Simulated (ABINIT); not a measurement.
# Ag3SI (R3): a self-consistent loop beyond G0W0, cycle by cycle

Wanted: G0W0 and self-consistent gaps of Ag3SI (R3), with the cost of the cycles.

Calculated with ABINIT 10.8.3; LDA and many-body steps on it, plane waves.

## (1) The structure

The structure is trigonal, space group R3 (No. 146). Conventional cell: a = 6.883 Å, b = 6.883 Å, c = 8.430 Å, α = 90.00°, β = 90.00°, γ = 120.00°. Nearest to Ag lie 2 S at 2.52 to 2.54 Å and 4 Ag at 3.01 to 3.11 Å and 2 I at 3.02 to 3.16 Å. S has 6 Ag at 2.52 to 2.54 Å nearest. Nearest to I lie 6 Ag at 3.02 to 3.16 Å. Farther neighbours and most contacts between anions are not listed.

The cell and positions come from the Crystallography Open Database and are kept as given unless a step says otherwise. Spin-orbit coupling is left out unless a step names it.

## (2) Empty states on the mesh, 2×2×2 mesh, 191 bands

This step: ABINIT 10.8.3; DFT, LDA, plane waves, norm-conserving pseudopotentials.

The sums over transitions need many empty states on a uniform mesh; this step solves for them.

The input, run.abi:

```
acell 3*1.0 Angstrom
rprim 
  3.441686693909 1.987058739195 2.810125418200
  -3.441686693909 1.987058739195 2.810125418200
  0.000000000000 -3.974117478390 2.810125418200
ntypat 3
znucl 47 16 53
natom 5
typat 1 1 1 2 3
xred 
  0.530000000000 0.889500000000 0.017500000000
  0.017500000000 0.530000000000 0.889500000000
  0.889500000000 0.017500000000 0.530000000000
  0.031900000000 0.031900000000 0.031900000000
  0.500000000000 0.500000000000 0.500000000000
pp_dirpath "pseudos"
pseudos "Ag.upf, S.upf, I.upf"
ecut 39
ngkpt 2 2 2
nshiftk 1
shiftk 0 0 0
kptopt 1
chksymbreak 0
iscf -2
irdden 1
istwfk *1
nband 191
nbdbuf 16
tolwfr 1e-09
nstep 60
prtvol 0
indata_prefix "in"
outdata_prefix "out"
tmpdata_prefix "tmp"
```

Command:

```
$ OMP_NUM_THREADS=1 mpirun -n 4 abinit run.abi > log
```

Numbers of over 12 decimals in the logs are rounded to 6 here.

Log:

```text
.Version 10.8.3 of ABINIT. v10.8.2 released Aug 2026.

 Symmetries : space group R3 (#146); Bravais hR (rhombohedral)
[... echo of the input left out ...]
== DATASET  1 ==================================================================
-   mpi_nproc: 4, omp_nthreads: 1 (-1 if OMP is not activated)

--- !DatasetInfo
iteration_state: {dtset: 1, }
dimensions: {natom: 5, nkpt: 4, mband: 191, nsppol: 1, nspinor: 1, nspden: 1, mpw: 9104, }
cutoff_energies: {ecut:  39.0, pawecutdg:  -1.0, }
[...]
2.31857    2.32018    2.32018    2.33988    2.33988    2.35451    2.37802    2.40094
   2.40686    2.40686    2.41602    2.41602    2.43812    2.43812    2.45493    2.46720
   2.46721    2.46819    2.47461    2.47467    2.50283    2.50359    2.50883
 prteigrs : prtvol=0 or 1, do not print more k-points.

== END DATASET(S) ==============================================================
================================================================================

 -outvars: echo values of variables after computation  --------
            nband         191
             nkpt           4
          spgroup         146
 [... the other variables as echoed above ...]

 Calculation completed.
```

Run time: 78 s. Hardware: 4 MPI ranks of Arm Neoverse V1, shared host; peak memory 0.49 GiB.

This step gave:

| Quantity | Value |
| --- | --- |
| gap | 0.5200 eV |
| k of the valence top | 0.5, 0.5, 0 |
| k of the conduction bottom | 0, 0, 0 |
| least direct gap | 0.9086 eV |
| k points computed | 4 |
| lowest point of the top converged band, above the valence top | 58.7869 eV |

On this mesh the gap is 0.520 eV.

The density comes from a self-consistent run that is not shown.

## (3) Screening, 2×2×2 mesh, 175 bands, screening to 130.6 eV

The RPA dielectric matrix is built and inverted for each q.

This step: RPA screening on LDA, plane waves, norm-conserving pseudopotentials.

Changes to run.abi since step 2:

```diff
@@ -23,10 +23,11 @@
 chksymbreak 0
-iscf -2
-irdden 1
 istwfk *1
-nband 191
-nbdbuf 16
-tolwfr 1e-09
-nstep 60
-prtvol 0
+occopt 1
+irdwfk 1
+optdriver 3
+nband 175
+ecuteps 4.8
+inclvkb 2
+awtr 1
+symchi 1
 indata_prefix "in"
```

Log:

```text
.Version 10.8.3 of ABINIT. v10.8.2 released Aug 2026.

 Symmetries : space group R3 (#146); Bravais hR (rhombohedral)
[... echo of the input left out ...]
== DATASET  1 ==================================================================
-   mpi_nproc: 4, omp_nthreads: 1 (-1 if OMP is not activated)

--- !DatasetInfo
iteration_state: {dtset: 1, }
dimensions: {natom: 5, nkpt: 4, mband: 175, nsppol: 1, nspinor: 1, nspden: 1, mpw: 9104, }
cutoff_energies: {ecut:  39.0, pawecutdg:  -1.0, }
electrons: {nelect:   7.00000000E+01, charge:   0.00000000E+00, occopt:   1.00000000E+00, tsmear:   1.00000000E-02, }

 SCREENING: Calculation of the susceptibility and dielectric matrices

 Based on a program developped by R.W. Godby, V. Olevano, G. Onida, and L. Reining.
 Incorporated in ABINIT by V. Olevano, G.-M. Rignanese, and M. Torrent.
.Using double precision arithmetic ; gwpc =  8

[... cell and pseudopotentials left out ...]
--------------------------------------------------------------------------------

 ==== K-mesh for the wavefunctions ====
 Number of points in the irreducible wedge :     4
[... list of points left out ...]
 Together with  3 symmetry operations and time-reversal symmetry
 yields     8 points in the full Brillouin Zone.

 ==== Q-mesh for the screening function ====
 Number of points in the irreducible wedge :     4
[... list of points left out ...]
 Together with  3 symmetry operations and time-reversal symmetry
 yields     8 points in the full Brillouin Zone.

 setmesh: FFT mesh size selected  =    36x   36x   36
          total number of points  =        46656

 vcoul_init : cutoff-mode = AUXILIARY_FUNCTION
 q-points for optical limit:   1
     1)      0.000010    0.000020    0.000030

- screening: taking advantage of time-reversal symmetry
- Maximum band index for partially occupied states nbvw = 35
- Remaining bands to be divided among processors   nbcw = 140
- Number of bands treated by each node ~35

 Number of electrons calculated from density =   70.0000; Expected =   70.0000
 average of density, n =  0.089959
 r_s =    1.3845
 omega_plasma =   28.9319 [eV]

 calculating chi0 at frequencies [eV] :
  1    0.000000E+00    0.000000E+00
  2    0.000000E+00    2.893189E+01

--------------------------------------------------------------------------------
  q-point number  1        q = ( 0.000000, 0.000000, 0.000000) [r.l.u.]
--------------------------------------------------------------------------------
[... chi0 elements left out ...]
 For q-point:  0.000010 0.000020 0.000030
  dielectric constant =  27.3301
  dielectric constant without local fields =  29.5805

  Average fulfillment of the sum rule on Im[epsilon] for q-point    1 :     55.80  [%]
[... wings left out ...]
  q-point number  2        q = ( 0.500000, 0.000000, 0.000000) [r.l.u.]
--------------------------------------------------------------------------------
[... chi0 elements left out ...]
  Average fulfillment of the sum rule on Im[epsilon] for q-point    2 :     62.48  [%]

 [... 2 further q-points ...]
```

Wall time 60 s (4 MPI ranks); peak memory 1.4 GiB.

This step gave:

```yaml
eps_infinity_with_local_fields_on_this_mesh_along_the_program_s_q_direction: 27.33
the_same_without_local_fields: 29.58
plasma_frequency: 28.93 eV
plane_waves_in_the_screening_matrix: 389
```

Local fields lower ε∞ by 8 %. On a Γ-centred mesh this coarse the value itself is usually too large, while a short band sum pulls it down.

## (4) G0W0

The self-energy is evaluated for the states that the input lists, and the levels follow from it, in one-shot runs by the linearised quasiparticle equation.

This step: G0W0 on LDA, plane waves, norm-conserving pseudopotentials.

Changes to run.abi since step 3:

```diff
@@ -26,8 +26,17 @@
 irdwfk 1
-optdriver 3
+optdriver 4
 nband 175
+gwcalctyp 0
+ecutsigx 39
+symsigma 1
+nkptgw 2
+kptgw 
+  0.5000000000 0.5000000000 0.0000000000
+  0.0000000000 0.0000000000 0.0000000000
+bdgw 
+  34 37
+  34 38
 ecuteps 4.8
-inclvkb 2
-awtr 1
-symchi 1
+irdscr 1
+ppmodel 1
 indata_prefix "in"
```

Log:

```text
.Version 10.8.3 of ABINIT. v10.8.2 released Aug 2026.

 Symmetries : space group R3 (#146); Bravais hR (rhombohedral)
[... echo of the input left out ...]
== DATASET  1 ==================================================================
-   mpi_nproc: 4, omp_nthreads: 1 (-1 if OMP is not activated)

--- !DatasetInfo
iteration_state: {dtset: 1, }
dimensions: {natom: 5, nkpt: 4, mband: 175, nsppol: 1, nspinor: 1, nspden: 1, mpw: 9104, }
cutoff_energies: {ecut:  39.0, pawecutdg:  -1.0, }
electrons: {nelect:   7.00000000E+01, charge:   0.00000000E+00, occopt:   1.00000000E+00, tsmear:   1.00000000E-02, }

 SIGMA: Calculation of the GW corrections

 Based on a program developped by R.W. Godby, V. Olevano, G. Onida, and L. Reining.
 Incorporated in ABINIT by V. Olevano, G.-M. Rignanese, and M. Torrent.
.Using double precision arithmetic ; gwpc =  8

[... cell and pseudopotentials left out ...]
--------------------------------------------------------------------------------

 ==== K-mesh for the wavefunctions ====
 Number of points in the irreducible wedge :     4
[... list of points left out ...]
 Together with  3 symmetry operations and time-reversal symmetry
 yields     8 points in the full Brillouin Zone.

 ==== Q-mesh for screening function ====
 Number of points in the irreducible wedge :     4
[... list of points left out ...]
 Together with  3 symmetry operations and time-reversal symmetry
 yields     8 points in the full Brillouin Zone.

 vcoul_init : cutoff-mode = AUXILIARY_FUNCTION
 q-points for optical limit:   1
     1)      0.000010    0.000020    0.000030
 setmesh: FFT mesh size selected  =    54x   54x   54
          total number of points  =       157464

 Number of electrons calculated from density =   70.0000; Expected =   70.0000
 average of density, n =  0.089959
 r_s =    1.3845
 omega_plasma =   28.9319 [eV]

 === KS Band Gaps ===
  >>>> For spin  1
   Minimum direct gap =   0.9086 [eV], located at k-point      :   0.0000  0.0000  0.0000
   Fundamental gap    =   0.5201 [eV], Top of valence bands at :   0.5000  0.5000  0.0000
                                       Bottom of conduction at :   0.0000  0.0000  0.0000
 SIGMA fundamental parameters:
 PLASMON POLE MODEL  1
 number of plane-waves for SigmaX                 9045
 number of plane-waves for SigmaC and W            389
 number of plane-waves for wavefunctions          9045
 number of bands                                   175
 number of independent spin polarizations            1
 number of spinorial components                      1
 number of k-points in IBZ                           4
 number of q-points in IBZ                           4
 number of symmetry operations                       3
 number of k-points in BZ                            8
 number of q-points in BZ                            8
 number of frequencies for dSigma/dE                 9
 frequency step for dSigma/dE [eV]                0.25
 number of omega for Sigma on real axis              0
 max omega for Sigma on real axis  [eV]           0.00
 zcut for avoiding poles [eV]                     0.10

 EPSILON^-1 parameters (SCR file):
 dimension of the eps^-1 matrix on file            389
 dimension of the eps^-1 matrix used               389
 number of plane-waves for wavefunctions          9045
 number of bands                                   175
 number of q-points in IBZ                           4
 number of frequencies                               2
 number of real frequencies                          1
 number of imag frequencies                          1

 matrix elements of self-energy operator (all in [eV])

 Perturbative Calculation

--- !SelfEnergy_ee
iteration_state: {dtset: 1, }
kpoint     : [   0.500,    0.500,    0.000, ]
spin       : 1
KS_gap     :    1.735
QP_gap     :    2.459
Delta_QP_KS:    0.724
data: !SigmaeeData |
     Band     E0 <VxcDFT>   SigX SigC(E0)      Z dSigC/dE  Sig(E)    E-E0       E
       34   5.124 -17.014 -20.202   3.055   0.787  -0.271 -17.119  -0.105   5.019
       35   5.429 -16.609 -19.545   2.821   0.789  -0.267 -16.700  -0.090   5.339
       36   7.164 -13.054  -8.591  -3.677   0.806  -0.240 -12.421   0.634   7.798
       37   7.589 -10.989  -6.745  -3.647   0.815  -0.227 -10.502   0.486   8.075

--- !SelfEnergy_ee
iteration_state: {dtset: 1, }
kpoint     : [   0.000,    0.000,    0.000, ]
spin       : 1
KS_gap     :    0.909
QP_gap     :    1.607
Delta_QP_KS:    0.698
data: !SigmaeeData |
     Band     E0 <VxcDFT>   SigX SigC(E0)      Z dSigC/dE  Sig(E)    E-E0       E
       34   5.041 -17.073 -20.501   3.246   0.785  -0.274 -17.216  -0.143   4.898
       35   5.041 -17.073 -20.501   3.246   0.785  -0.274 -17.216  -0.143   4.898
       36   5.950 -14.812 -11.280  -2.834   0.796  -0.256 -14.256   0.556   6.505
       37   7.617 -12.824  -8.326  -3.694   0.811  -0.233 -12.172   0.652   8.269
       38   7.617 -12.824  -8.326  -3.694   0.811  -0.233 -12.172   0.652   8.269

== END DATASET(S) ==============================================================
================================================================================

 -outvars: echo values of variables after computation  --------
           etotal      0.0000000000E+00
            nband         175
             nkpt           4
          spgroup         146
 [... the other variables as echoed above ...]

 Calculation completed.
```

Run time: 21 s. Hardware: 4 MPI ranks; peak memory 1.1 GiB.

Numbers from this step:

```yaml
g0w0_gap_on_the_points_computed: 1.166 eV
starting_gap_on_the_mesh: 0.5200 eV
k_of_the_valence_top: 0.5, 0.5, 0
k_of_the_conduction_bottom: 0, 0, 0
z_at_the_valence_top: 0.789
z_at_the_conduction_bottom: 0.796
least_direct_g0w0_gap_on_the_computed_points: 1.607 eV
```

The gap on the mesh goes from 0.52 eV to 1.17 eV, a correction of +0.65 eV.

## (5) evGW0, cycle 1

This step: evGW0 on LDA, plane waves, norm-conserving pseudopotentials.

Changes to run.abi since step 4:

```diff
@@ -28,12 +28,16 @@
 nband 175
-gwcalctyp 0
+gwcalctyp 10
 ecutsigx 39
 symsigma 1
-nkptgw 2
+nkptgw 4
 kptgw 
+  0.0000000000 0.0000000000 0.0000000000
+  0.5000000000 0.0000000000 0.0000000000
   0.5000000000 0.5000000000 0.0000000000
-  0.0000000000 0.0000000000 0.0000000000
+  0.5000000000 0.5000000000 0.5000000000
 bdgw 
-  34 37
-  34 38
+  15 47
+  15 47
+  15 47
+  15 47
 ecuteps 4.8
```

Log:

```text
.Version 10.8.3 of ABINIT. v10.8.2 released Aug 2026.

 Symmetries : space group R3 (#146); Bravais hR (rhombohedral)
[... echo of the input left out ...]
== DATASET  1 ==================================================================
-   mpi_nproc: 4, omp_nthreads: 1 (-1 if OMP is not activated)

--- !DatasetInfo
iteration_state: {dtset: 1, }
dimensions: {natom: 5, nkpt: 4, mband: 175, nsppol: 1, nspinor: 1, nspden: 1, mpw: 9104, }
cutoff_energies: {ecut:  39.0, pawecutdg:  -1.0, }
electrons: {nelect:   7.00000000E+01, charge:   0.00000000E+00, occopt:   1.00000000E+00, tsmear:   1.00000000E-02, }

 SIGMA: Calculation of the GW corrections

 Based on a program developped by R.W. Godby, V. Olevano, G. Onida, and L. Reining.
 Incorporated in ABINIT by V. Olevano, G.-M. Rignanese, and M. Torrent.
.Using double precision arithmetic ; gwpc =  8

[... cell and pseudopotentials left out ...]
--------------------------------------------------------------------------------

 ==== K-mesh for the wavefunctions ====
 Number of points in the irreducible wedge :     4
[... list of points left out ...]
 Together with  3 symmetry operations and time-reversal symmetry
 yields     8 points in the full Brillouin Zone.

 ==== Q-mesh for screening function ====
 Number of points in the irreducible wedge :     4
[... list of points left out ...]
 Together with  3 symmetry operations and time-reversal symmetry
 yields     8 points in the full Brillouin Zone.

 vcoul_init : cutoff-mode = AUXILIARY_FUNCTION
 q-points for optical limit:   1
     1)      0.000010    0.000020    0.000030
 setmesh: FFT mesh size selected  =    54x   54x   54
          total number of points  =       157464

 Number of electrons calculated from density =   70.0000; Expected =   70.0000
[...]
--- !SelfEnergy_ee
iteration_state: {dtset: 1, }
kpoint     : [   0.500,    0.500,    0.000, ]
spin       : 1
KS_gap     :    1.735
QP_gap     :    2.459
Delta_QP_KS:    0.724
data: !SigmaeeData |
     Band     E_DFT   <VxcDFT>   E(N-1)  <Hhartree>   SigX  SigC[E(N-1)]    Z     dSigC/dE  Sig[E(N)]  DeltaE  E(N)_pert E(N)_diago
[...]
--- !SelfEnergy_ee
iteration_state: {dtset: 1, }
kpoint     : [   0.500,    0.500,    0.500, ]
spin       : 1
KS_gap     :    5.397
QP_gap     :    6.093
Delta_QP_KS:    0.696
data: !SigmaeeData |
     Band     E_DFT   <VxcDFT>   E(N-1)  <Hhartree>   SigX  SigC[E(N-1)]    Z     dSigC/dE  Sig[E(N)]  DeltaE  E(N)_pert E(N)_diago
[...]
46    16.307   -10.634    16.307    26.941    -5.130    -4.885     0.798    -0.253   -10.140     0.494    16.801    16.926
       47    16.307   -10.634    16.307    26.941    -5.130    -4.885     0.798    -0.253   -10.140     0.494    16.801    16.926

 New Fermi energy :        2.198064E-01 Ha ,    5.981236E+00 eV

 === QP Band Gaps ===
  >>>> For spin  1
   Minimum direct gap =   1.7885 [eV], located at k-point      :   0.0000  0.0000  0.0000
   Fundamental gap    =   1.3327 [eV], Top of valence bands at :   0.5000  0.5000  0.0000
                                       Bottom of conduction at :   0.0000  0.0000  0.0000

 writing QP data on file : out_QPS

 Convergence of QP corrections
 >>>>> For spin  1 <<<<<
.  kptgw no:  1; Maximum DeltaE = (  -0.148  -0.000) for band index: 28
.  kptgw no:  2; Maximum DeltaE = (  -0.224   0.001) for band index: 22
.  kptgw no:  3; Maximum DeltaE = (  -0.168   0.001) for band index: 31
.  kptgw no:  4; Maximum DeltaE = (  -0.169   0.001) for band index: 30

== END DATASET(S) ==============================================================
================================================================================

 -outvars: echo values of variables after computation  --------
           etotal      0.0000000000E+00
            nband         175
             nkpt           4
          spgroup         146
 [... the other variables as echoed above ...]

 Calculation completed.
```

It took 4.5 min on 4 MPI ranks; peak memory 2.4 GiB.

Numbers from this step:

```yaml
quasiparticle_gap_on_the_mesh: 1.333 eV
gap_of_the_density_functional_on_the_mesh: 0.5200 eV
k_of_the_valence_top: 0.5, 0.5, 0
k_of_the_conduction_bottom: 0, 0, 0
z_at_the_valence_top: 0.789
z_at_the_conduction_bottom: 0.796
least_direct_quasiparticle_gap_on_the_computed_points: 1.789 eV
```

Against G0W0 in ABINIT (2×2×2 mesh, 175 bands, screening to 130.6 eV, Godby-Needs plasmon pole), the gap moves by +0.167 eV. This first cycle still uses the starting levels; it takes the full correction, at all points of the mesh, and its linearised value is 1.166 eV.

## (6) evGW0, cycle 2

The corrected levels of the last cycle go back in.

Changes to run.abi since step 5:

```diff
@@ -45,2 +45,3 @@
 ppmodel 1
+irdqps 1
 indata_prefix "in"
```

Log:

```text
.Version 10.8.3 of ABINIT. v10.8.2 released Aug 2026.

 Symmetries : space group R3 (#146); Bravais hR (rhombohedral)
[... echo of the input left out ...]
== DATASET  1 ==================================================================
-   mpi_nproc: 4, omp_nthreads: 1 (-1 if OMP is not activated)

--- !DatasetInfo
iteration_state: {dtset: 1, }
dimensions: {natom: 5, nkpt: 4, mband: 175, nsppol: 1, nspinor: 1, nspden: 1, mpw: 9104, }
cutoff_energies: {ecut:  39.0, pawecutdg:  -1.0, }
[...]
.  kptgw no:  2; Maximum DeltaE = (   0.015   0.001) for band index: 22
.  kptgw no:  3; Maximum DeltaE = (   0.018  -0.000) for band index: 32
.  kptgw no:  4; Maximum DeltaE = (   0.004   0.001) for band index: 30

== END DATASET(S) ==============================================================
================================================================================

 -outvars: echo values of variables after computation  --------
           etotal      0.0000000000E+00
            nband         175
             nkpt           4
          spgroup         146
 [... the other variables as echoed above ...]

 Calculation completed.
```

Elapsed: 4.5 min, on 4 MPI ranks; peak memory 2.4 GiB; 18 min of CPU time.

Numbers from this step:

| Item | Value |
| --- | --- |
| quasiparticle gap on the mesh | 1.238 eV |
| gap of the density functional on the mesh | 0.5200 eV |
| k of the valence top | 0.5, 0.5, 0 |
| k of the conduction bottom | 0, 0, 0 |
| least direct quasiparticle gap on the computed points | 1.688 eV |

Against the cycle before, the gap moves by −0.095 eV.

(Part 1 of 3 ends here.)

[Paths, hosts, dates, memory and timing lines, banners, echoed tables and standing remarks are left out of the program output.]

[Logs are printed without paths, hosts, clocks, repeated set-up lines and the standing remarks that a program may print on its own settings, such as how far it seeks lower states.]

[Runs of the session that timed out or met a known fault of the program may be left out.]

[Hosts, paths, dates, database ids (printed as entryN), source tags and the programs' standing remarks are cut or masked in the printed files.]

[G0W0 gaps are taken among the corrected bands and points alone; a level outside them can change the order at an edge.]

[Where the unnamed code stands beside ABINIT at settings called matched, ABINIT's density can come from a denser mesh and the files from another edition; pairs whose starting gaps differed by over 0.03 eV were left out, so agreement reads better than it is.]
